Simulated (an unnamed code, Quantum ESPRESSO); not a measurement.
**BN (P6_3/mmc): third-order response**

Wanted: vibrational spectra of BN (P6_3/mmc) from linear and non-linear response.

Method: DFT LDA, scalar-relativistic, plane waves, PseudoDojo norm-conserving pseudopotentials, in Quantum ESPRESSO 8.0 development, patched.

Most raw output is cut from this account.

The database entry behind the starting cell differs from later determinations by our own check (about 0.3 % short, minor phase), so it need not match the best structure at ambient conditions.

### 1. The starting structure

The structure is hexagonal, space group P6_3/mmc (No. 194). The conventional cell has a = 2.498 Å, b = 2.498 Å, c = 6.636 Å, α = 90.00°, β = 90.00°, γ = 120.00°. Nearest to B lie 3 N at 1.44 Å. Nearest to N lie 3 B at 1.44 Å. Farther neighbours and most contacts between anions are not listed.

Structure file:

```
CELL_PARAMETERS angstrom
2.49824 0.00000 0.00000
-1.24912 2.16354 0.00000
0.00000 0.00000 6.63570
ATOMIC_POSITIONS crystal
B 0.33333 0.66667 0.25000
B 0.66667 0.33333 0.75000
N 0.33333 0.66667 0.75000
N 0.66667 0.33333 0.25000
```

### 2. A probe with smearing

A cheap run with smearing and empty bands tells whether the crystal has a gap, which decides between fixed occupations and smearing later on.

probe.in reads:

```
 &control
    calculation='scf',
    prefix='x',
    outdir='./tmp',
    pseudo_dir='./pseudo',
    tprnfor=.true.,
    tstress=.true.,
    verbosity='high',
 /
 &system
    ibrav=4,
    celldm(1)=4.72098939,
    celldm(3)=2.65614993,
    nat=4,
    ntyp=2,
    ecutwfc=72.0,
    occupations='smearing',
    smearing='gaussian',
    degauss=0.01,
 /
 &electrons
    conv_thr=1.0d-07,
    mixing_beta=0.7,
    electron_maxstep=100,
 /
ATOMIC_SPECIES
 B      10.8100  B.upf
 N      14.0070  N.upf
ATOMIC_POSITIONS crystal
 B      0.333333330   0.666666670   0.250000000
 B      0.666666670   0.333333330   0.750000000
 N      0.333333330   0.666666670   0.750000000
 N      0.666666670   0.333333330   0.250000000
K_POINTS automatic
 9 9 4 0 0 0
```

The run is started by

```bash
$ OMP_NUM_THREADS=1 mpirun -n 4 pw.x -nk 4 -in probe.in > probe.out
```

This step gave:

```yaml
volume_per_atom: 8.967 Å³
pressure: -3.553 GPa
gap_on_the_k_mesh: 4.258 eV
```

A gap of 4.3 eV opens on this mesh, so the crystal is taken as an insulator; the start stands at -3.6 GPa.

### 3. Relaxation

The harmonic expansion starts where the forces on the atoms vanish, and stress shifts the frequencies, so cell and atoms are relaxed with tight thresholds.

relax.in reads:

```
 &control
    calculation='vc-relax',
    prefix='x',
    outdir='./tmp',
    pseudo_dir='./pseudo',
    tprnfor=.true.,
    tstress=.true.,
    forc_conv_thr=2.0d-05,
    etot_conv_thr=1.0d-07,
    nstep=40,
 /
 &system
    ibrav=4,
    celldm(1)=4.72098939,
    celldm(3)=2.65614993,
    nat=4,
    ntyp=2,
    ecutwfc=72.0,
    occupations='fixed',
    nbnd=10,
 /
 &electrons
    conv_thr=1.0d-11,
    mixing_beta=0.7,
    electron_maxstep=100,
 /
 &ions
 /
 &cell
    press_conv_thr=0.2,
 /
ATOMIC_SPECIES
 B      10.8100  B.upf
 N      14.0070  N.upf
ATOMIC_POSITIONS crystal
 B      0.333333330   0.666666670   0.250000000
 B      0.666666670   0.333333330   0.750000000
 N      0.333333330   0.666666670   0.750000000
 N      0.666666670   0.333333330   0.250000000
K_POINTS automatic
 9 9 4 0 0 0
```

The run is started by

```bash
$ OMP_NUM_THREADS=1 mpirun -n 4 pw.x -nk 4 -in relax.in > relax.out
```

Step by step:

```csv
step,energy less that of the first step (eV),largest force (eV/Å),pressure (GPa),volume (Å³)
1,0.0000,0.0000,-3.58,35.87
2,-0.0014,0.0000,2.57,35.21
3,-0.0054,0.0000,-0.31,35.44
4,-0.0059,0.0000,-0.43,35.38
5,-0.0064,0.0000,-0.43,35.31
6,-0.0070,0.0000,-0.38,35.18
7,-0.0079,0.0000,-0.30,35.00
8,-0.0088,0.0000,-0.17,34.73
9,-0.0092,0.0000,0.01,34.37
10,-0.0092,0.0000,0.00,34.39
11,-0.0092,0.0000,0.00,34.39
12,-0.0044,0.0000,-0.24,34.39
```

```csv
"conventional cell, symmetrised",before,after,change
a (Å),2.498,2.488,-0.4 %
b (Å),2.498,2.488,-0.4 %
c (Å),6.636,6.415,-3.3 %
volume (Å³/atom),8.97,8.60,-4.1 %
```

Final coordinates:

```
B N
1.0
     2.48793    0.00000    0.00000
    -1.24396    2.15461    0.00000
     0.00000    0.00000    6.41536
B N
2 2
Direct
  0.33333 0.66667 0.25000
  0.66667 0.33333 0.75000
  0.33333 0.66667 0.75000
  0.66667 0.33333 0.25000
```

The last row of the table of steps is pw.x's closing run on a basis chosen anew for the final cell, so its energy can jump.

Read from the output:

| Quantity | Value |
| --- | --- |
| volume per atom | 8.597 Å³ |
| pressure | -0.238 GPa |
| gap on the k-mesh | 4.244 eV |

The volume changes by -4.1 % from the cell with which this run began.

### 4. Relaxing the cell and atoms

A variable-cell run keeps the plane waves of its start, so its end shows a stress on a fresh basis; a second run from that cell removes it.

relax.in, as its differences from that of step 3:

```diff
@@ -13,4 +13,4 @@
     ibrav=4,
-    celldm(1)=4.72098939,
-    celldm(3)=2.65614993,
+    celldm(1)=4.70149829,
+    celldm(3)=2.57859959,
     nat=4,
@@ -35,6 +35,6 @@
 ATOMIC_POSITIONS crystal
- B      0.333333330   0.666666670   0.250000000
- B      0.666666670   0.333333330   0.750000000
- N      0.333333330   0.666666670   0.750000000
- N      0.666666670   0.333333330   0.250000000
+ B      0.333333333   0.666666667   0.250000000
+ B      0.666666667   0.333333333   0.750000000
+ N      0.333333333   0.666666667   0.750000000
+ N      0.666666667   0.333333333   0.250000000
 K_POINTS automatic
```

Relaxation path:

```csv
step,energy less that of the first step (eV),largest force (eV/Å),pressure (GPa),volume (Å³)
1,0.0000,0.0000,-0.24,34.39
2,0.0000,0.0000,0.01,34.35
3,-0.0001,0.0000,0.08,34.29
4,-0.0002,0.0000,0.07,34.24
5,-0.0003,0.0000,0.03,34.15
6,-0.0003,0.0000,0.00,34.12
7,-0.0003,0.0000,0.00,34.12
8,0.0008,0.0000,-0.05,34.12
```

```csv
"conventional cell, symmetrised",before,after,change
a (Å),2.488,2.488,-0.0 %
b (Å),2.488,2.488,-0.0 %
c (Å),6.415,6.367,-0.8 %
volume (Å³/atom),8.60,8.53,-0.8 %
```

Final coordinates:

```
B N
1.0
     2.48765    0.00000    0.00000
    -1.24382    2.15437    0.00000
     0.00000    0.00000    6.36667
B N
2 2
Cartesian
  0.0000 1.4362 1.5917
  1.2438 0.7181 4.7750
  0.0000 1.4362 4.7750
  1.2438 0.7181 1.5917
```

The last row of the table of steps is pw.x's closing run on a basis chosen anew for the final cell, so its energy can jump.

Read from the output:

- volume per atom: 8.530 Å³
- pressure: -0.05333 GPa
- gap on the k-mesh: 4.239 eV

The volume changes by -0.8 % from the cell with which this run began.

### 5. Ground state

Perturbation theory inherits every error of the wavefunctions, so the threshold is set near the limit of the arithmetic. With a gap, occupations are fixed, which also allows the response to an electric field.

scf.in reads:

```
 &control
    calculation='scf',
    prefix='x',
    outdir='./tmp',
    pseudo_dir='./pseudo',
    tprnfor=.true.,
    tstress=.true.,
 /
 &system
    ibrav=4,
    celldm(1)=4.70097071,
    celldm(3)=2.55931454,
    nat=4,
    ntyp=2,
    ecutwfc=72.0,
    occupations='fixed',
    nbnd=10,
 /
 &electrons
    conv_thr=1.0d-12,
    mixing_beta=0.7,
    electron_maxstep=100,
 /
ATOMIC_SPECIES
 B      10.8100  B.upf
 N      14.0070  N.upf
ATOMIC_POSITIONS crystal
 B      0.333333333   0.666666667   0.250000000
 B      0.666666667   0.333333333   0.750000000
 N      0.333333333   0.666666667   0.750000000
 N      0.666666667   0.333333333   0.250000000
K_POINTS automatic
 9 9 4 0 0 0
```

The run is started by

```bash
$ OMP_NUM_THREADS=1 mpirun -n 4 pw.x -nk 4 -in scf.in > scf.out
```

Numbers from this step:

| Item | Value |
| --- | --- |
| pressure | -0.05267 GPa |

The cell stands at -0.053 GPa, close enough for phonons.

### 6. Linear response at Γ

At q = 0 one unit cell holds all displacements; symmetry groups them into irreducible representations that are solved one by one. The response to a field gives ε∞ and the Born charges, which polar modes need. Third-order response adds the Raman tensors.

ph.in reads:

```
phonons
 &inputph
    prefix='x',
    outdir='./tmp',
    fildyn='g.dyn',
    tr2_ph=1.0d-18,
    epsil=.true.,
    lraman=.true.,
    elop=.true.,
 /
0.000000000000 0.000000000000 0.000000000000
```

The run is started by

```bash
$ OMP_NUM_THREADS=1 mpirun -n 4 ph.x -nk 4 -in ph.in > ph.out
```

Numbers from this step:

```yaml
miss_of_the_charge_sum_rule: 4.20e-4 e
largest_acoustic_frequency_at_the_zone_centre_before_the_sum_rule: 1.47 cm⁻¹
highest_optical_zone_centre_mode_no_lo_to_term: 1388 cm⁻¹
lowest_optical_zone_centre_mode: 55.2 cm⁻¹
mean_high_frequency_dielectric_constant: 4.251
largest_born_charge_in_size_third_of_the_trace: 2.087 e
```

Born charge (rows field, columns displacement), before the sum rule (e), principal values of the symmetric part by kind of site:

```csv
atom,atoms with these values,low,middle,high,mean
B1,2,0.86,2.70,2.70,2.09
N3,2,-2.70,-2.70,-0.86,-2.09
```

In full for N3:

```
-2.70  0.00  0.00
 0.00 -2.70  0.00
 0.00  0.00 -0.86
```

High-frequency dielectric tensor:

```
4.90 0.00 0.00
0.00 4.90 0.00
0.00 0.00 2.94
```

The acoustic modes at Γ come out as far as 1.5 cm⁻¹ from zero, where they should vanish, a small numerical error; the Born charges miss their sum rule by 4.2e-4 e, which is good.

### 7. Modes with the sum rule

A rigid shift of the crystal must cost nothing, but grids and finite bases break this; the acoustic sum rule is imposed before the matrix is diagonalised again. With Born charges the intensities follow, and the static dielectric tensor.

dynmat.in reads:

```
 &input
    fildyn='g.dyn',
    asr='crystal',
    fileig='dynmat.eig',
    lperm=.true.,
 /
```

The run is started by

```bash
$ dynmat.x -in dynmat.in > dynmat.out
```

Read from the output:

```
mean static dielectric constant : 5.652
```

Unit eigenvectors of the mass-weighted matrix after the sum rule; no LO-TO term. The modes at Γ (shares of kinetic energy by element, %):

```csv
mode,frequency (cm⁻¹),B %,N %
1,0.0,44,56
2,0.0,44,56
3,0.0,44,56
4,55.2,44,56
5,55.2,44,56
6,128.4,44,56
7,749.5,56,44
8,816.4,56,44
9,1388.0,56,44
10,1388.0,56,44
11,1388.1,56,44
12,1388.1,56,44
```

Displacements in mode 4 (55.2 cm⁻¹), the largest set to 1:
```
B1   0.52 -1.00  0.00
B2  -0.52  1.00  0.00
N3  -0.52  1.00  0.00
N4   0.52 -1.00  0.00
```

Displacements in mode 7 (749.5 cm⁻¹), the largest set to 1:
```
B1   0.00  0.00  1.00
B2   0.00  0.00  1.00
N3   0.00  0.00 -0.77
N4   0.00  0.00 -0.77
```

Degenerate modes summed, no LO-TO term. Infrared lines, with heights relative to the strongest:

```csv
position (cm⁻¹),lines merged,"IR intensity, relative"
55,2,0.0
128,1,0.0
750,1,5.1
816,1,0.0
1388,4,100
```

Degenerate modes summed. Raman lines, with heights relative to the strongest:

```csv
position (cm⁻¹),lines merged,"Raman activity, relative"
55,2,0.0
128,1,0.0
750,1,0.0
816,1,0.0
1388,4,100
```

Static dielectric tensor (ions relaxed, fixed cell):

```
6.69 0.00 0.00
0.00 6.69 0.00
0.00 0.00 3.57
```

The rule moves no optical mode by more than 0.1 cm⁻¹.

### 8. Sum rules set otherwise: a sum rule for molecules or wires on a crystal

This rule also removes rotations, which suits wires and not a crystal; it is tried to see the harm.

dynmat.in reads:

```
 &input
    fildyn='g.dyn',
    asr='one-dim',
    fileig='dynmat.eig',
    lperm=.true.,
 /
```

The run is started by

```bash
$ dynmat.x -in dynmat.in > dynmat.out
```

The program raised no error, yet the settings are not those of a careful run.

The fault: a sum rule for molecules or wires on a crystal; 1 optical mode is projected out to zero frequency, as if it were a rotation.

For a crystal the rule has to be 'simple' or 'crystal'.

Zone-centre frequencies as printed; negative means imaginary. Modes:

```csv
mode,frequency (cm⁻¹)
1,0
2,0
3,0
4,0
5,55.2
6,55.68
7,128.4
8,749.5
9,816.4
10,1388
11,1388
12,1388
```

### 9. Sum rules set otherwise (asr no)

Without the rule the raw error of the acoustic modes shows.

dynmat.in reads:

```
 &input
    fildyn='g.dyn',
    asr='no',
    fileig='dynmat.eig',
    lperm=.true.,
 /
```

The run is started by

```bash
$ dynmat.x -in dynmat.in > dynmat.out
```

Zone-centre frequencies as printed; negative means imaginary. Modes:

```csv
mode,frequency (cm⁻¹)
1,1.33
2,1.33
3,1.47
4,55.2
5,55.2
6,128.4
7,749.5
8,816.4
9,1388
10,1388
11,1388
12,1388
```

Against the first rule no mode moves by more than 1.5 cm⁻¹.

### 10. The LO-TO splitting (1 0 0)

A longitudinal polar mode sets up a macroscopic field that stiffens it; the term hangs on the direction from which q goes to zero.

dynmat.in reads:

```
 &input
    fildyn='g.dyn',
    asr='crystal',
    fileig='dynmat.eig',
    q(1)=1.0,
    q(2)=0.0,
    q(3)=0.0,
 /
```

The run is started by

```bash
$ dynmat.x -in dynmat.in > dynmat.out
```

This step gave:

* highest mode moved by the LO-TO term: 1621 cm⁻¹

Zone-centre frequencies as printed; negative means imaginary. Modes:

```csv
mode,frequency (cm⁻¹)
1,0
2,0
3,0
4,55.2
5,55.2
6,128.4
7,749.5
8,816.4
9,1388
10,1388
11,1388
12,1621
```

The field moves one mode, from 1388 to 1621 cm⁻¹; the others stay.

### 11. Modes along a direction of q (0 0 1)

dynmat.in reads:

```
 &input
    fildyn='g.dyn',
    asr='crystal',
    fileig='dynmat.eig',
    q(1)=0.0,
    q(2)=0.0,
    q(3)=1.0,
 /
```

The run is started by

```bash
$ dynmat.x -in dynmat.in > dynmat.out
```

Numbers from this step:

* highest mode moved by the LO-TO term: 825.5 cm⁻¹

Zone-centre frequencies as printed; negative means imaginary. Modes:

```csv
mode,frequency (cm⁻¹)
1,0
2,0
3,0
4,55.2
5,55.2
6,128.4
7,816.4
8,825.5
9,1388
10,1388
11,1388
12,1388
```

The field moves one mode, from 750 to 826 cm⁻¹; the others stay.

### 12. The LO-TO splitting (1 1 1)

dynmat.in reads:

```
 &input
    fildyn='g.dyn',
    asr='crystal',
    fileig='dynmat.eig',
    q(1)=1.0,
    q(2)=1.0,
    q(3)=1.0,
 /
```

The run is started by

```bash
$ dynmat.x -in dynmat.in > dynmat.out
```

This step gave:

* highest mode moved by the LO-TO term: 1573 cm⁻¹

Zone-centre frequencies as printed; negative means imaginary. Modes:

```csv
mode,frequency (cm⁻¹)
1,0
2,0
3,0
4,55.2
5,55.2
6,128.4
7,762.5
8,816.4
9,1388
10,1388
11,1388
12,1573
```

The field moves 2 modes; the highest of them now lies at 1573 cm⁻¹, where the highest that moved away lay at 1388.

### 13. The same in the unnamed code

A second program on the same cell, potentials, cutoff and meshes tests the implementation of the phonon response, not its convergence. Its field response is summed in its own way. Its k mesh is centred on Γ.

This step: DFT LDA, scalar-relativistic, plane waves, PseudoDojo norm-conserving pseudopotentials (unnamed code).

input.yaml reads:

```yaml
crystal:
  lattice:
    - [2.4876465699, 0.0, 0.0]
    - [-1.2438232844, 2.1543651256, 0.0]
    - [0.0, 0.0, 6.3666700371]
  atoms:
    - { symbol: B, position: [0.3333333333, 0.6666666667, 0.25] }
    - { symbol: B, position: [0.6666666667, 0.3333333333, 0.75] }
    - { symbol: "N", position: [0.3333333333, 0.6666666667, 0.75] }
    - { symbol: "N", position: [0.6666666667, 0.3333333333, 0.25] }
kpoints:
  mp_grid: { grid: [9, 9, 4] }
hamiltonian:
  xc: lda
  pseudopotentials: { kind: nc, accuracy: standard }
scf:
  occupations: { method: fixed }
output:
  eigenvalues: true
basis:
  ecutwfc: 979.61
phonons:
  method: dfpt
  dielectric: true
  rigid_motions: translations
  raman: true
```

The run is started by

```bash
$ dft run input.yaml --threads 4 --pin off --max-ram 8192MiB --backend cpu --events-out ev --progress --plain --runs-dir out
```

Run time: 3.8 min. Hardware: 4 threads; peak memory 2.7 GiB; 15 min of CPU time.

Read from the output:

```
sum-rule residual before enforcement     : 6.59e-5 eV/Å²
miss of the charge sum rule              : 0.001002 e
estimated error of the dielectric tensor : 0.01423
estimated error of the Born charges      : 0.009087 e
lowest optical zone-centre mode          : 55.15 cm⁻¹
mean high-frequency dielectric constant  : 4.252
highest mode moved by the LO-TO term     : 1621 cm⁻¹
```

Transverse modes. Lines of the infrared spectrum (strongest = 100):

```csv
position (cm⁻¹),lines merged,"IR intensity ((D/Å)²/amu), degenerate modes summed, relative"
55,1,0.0
128,1,0.0
750,1,5.1
816,1,0.0
1388,2,100
```

Activity x (w_L - w)^4 (n + 1)/w, 532 nm, 300 K. Lines of the Raman spectrum (strongest = 100):

```csv
position (cm⁻¹),lines merged,"Stokes intensity, strongest 100"
55,1,2.4
128,1,0.0
750,1,0.0
816,1,0.0
1388,2,100
```

### 14. The two compared: QE PseudoDojo and the unnamed code, PseudoDojo

Numbers from this step:

| Quantity | Value |
| --- | --- |
| root-mean-square difference | 0.07 cm⁻¹ |
| largest difference | 0.2 cm⁻¹ |

Frequencies side by side, by row:

```csv
q (reciprocal lattice),mode,QE PseudoDojo (cm⁻¹),"unnamed code, PseudoDojo (cm⁻¹)"
0 0 0,1,0,0
0 0 0,2,0,0
0 0 0,3,0,0
0 0 0,4,55.2,55.15
0 0 0,5,55.2,55.15
0 0 0,6,128.4,128.2
0 0 0,7,749.5,749.5
0 0 0,8,816.4,816.4
0 0 0,9,1388,1388
0 0 0,10,1388,1388
0 0 0,11,1388,1388
0 0 0,12,1388,1388
```

The two runs side by side. Further quantities:

```csv
quantity,QE PseudoDojo,"unnamed code, PseudoDojo"
mean ε∞,4.251,4.252
"largest Born charge in size (e; the first before, the second after the charge sum rule)",2.087,2.087
summed IR intensity ((D/Å)²/amu),115.8,115.8
summed Raman activity (Å⁴/amu),708.9,715.8
```

At the zone centre the largest difference (acoustic modes at Γ apart) is 0.01 % of the highest mode.

### 15. Results

- space group after relaxation: P6_3/mmc
- volume per atom: 8.53 Å³
- gap on the k-mesh: 4.24 eV
- highest optical zone-centre mode (no LO-TO term): 1388 cm⁻¹
- lowest optical zone-centre mode: 55.2 cm⁻¹
- highest mode moved by the LO-TO term: 1621 cm⁻¹
- mean high-frequency dielectric constant: 4.25
- largest Born charge in size (third of the trace): 2.09 e
- mean static dielectric constant: 5.65
- imaginary optical modes at the zone centre (no q mesh in this session): none
- largest difference from the unnamed code, PseudoDojo: 0.2 cm⁻¹

**Reading.** The largest Raman activity of BN (P6_3/mmc) lies at 1388 cm⁻¹ and the strongest infrared line at 1388 cm⁻¹ (transverse modes). At the LDA level the optical modes of BN (P6_3/mmc) at the zone centre (no LO-TO term) run from 55 to 1388 cm⁻¹. Along the directions run, the highest mode that the macroscopic field moves lies at 1621 cm⁻¹. Lattice motion raises the mean dielectric constant from 4.251 to 5.652. Of the 9 optical modes, 4 are Raman active alone, 2 are silent and 3 are infrared active alone; inversion symmetry keeps the two sets apart. QE PseudoDojo and the unnamed code, PseudoDojo agree to 0.20 cm⁻¹ (0.01 % of the highest mode compared) on all solved modes but the acoustic ones at Γ, without the LO-TO term. These are harmonic frequencies at zero temperature: anharmonic shifts and linewidths and thermal expansion are left out. The relaxation ran at 72 Ry, under the 84 Ry recommended for these files; the stress of so short a basis can leave the cell about one per cent too small. The unnamed code warns that the cutoff lies 14 % under the one recommended for these files; agreement at one cutoff is not convergence. The build is a development version in which the Raman tensors of release 7.5 are mended; dynmat.x leaves out the electro-optic term of LO lines.

[Host names and launcher messages were left out of these logs when they were recorded.]

[Logs are printed without paths, hosts, clocks, repeated set-up lines and the standing remarks that a program may print on its own settings, such as how far it seeks lower states.]

[Hosts, paths, dates, database ids (printed as entryN), source tags and the programs' standing remarks are cut or masked in the printed files.]
